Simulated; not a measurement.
# Calculated records

```xyz
4
Lattice="3.651 0.000 0.000 0.000 3.651 0.000 0.000 0.000 17.830" Properties=species:S:1:pos:R:3 subject="GaS (model structure) sheet: optical absorption" method="DFT, PBE, plane-wave PAW, default files, scalar-relativistic, independent-particle optical response without local fields (and 2 further levels or steps)" program="unnamed code" settings_of_one_run="response mesh 18×18×1, line width 0.05 eV, carrier damping 0.1 eV, cutoff 420 eV, Fermi-Dirac occupations, smearing width 0.05 eV, geometry relaxed" cost="3 runs, 84 s in all on 4 threads of Intel Xeon Platinum 8488C (Sapphire Rapids), shared host (the runs of this entry)" notes="Values taken over the cell’s volume include its vacuum. The program’s warnings: optics band completion, optics on partly filled bands and structure snapped to symmetry. The Fermi-Dirac width of 0.05 eV acts as an electron temperature of 580 K in the carriers’ term. The carriers’ damping of 0.1 eV is typed, not computed; it shapes the response at the lowest energies." gap_on_the_path="0 eV" strongest_absorbance_peak="3.79 eV" peak_absorbance="16.6 %"
Ga    0.237    0.000    7.788
Ga    2.063    1.825   10.042
S     2.063    1.825    7.499
S     0.237    0.000   10.331
```

[Logs are printed without paths, hosts, clocks, repeated set-up lines and the standing remarks that a program may print on its own settings, such as how far it seeks lower states.]

[Hosts, paths, dates, database ids (printed as entryN), source tags and the programs' standing remarks are cut or masked in the printed files.]
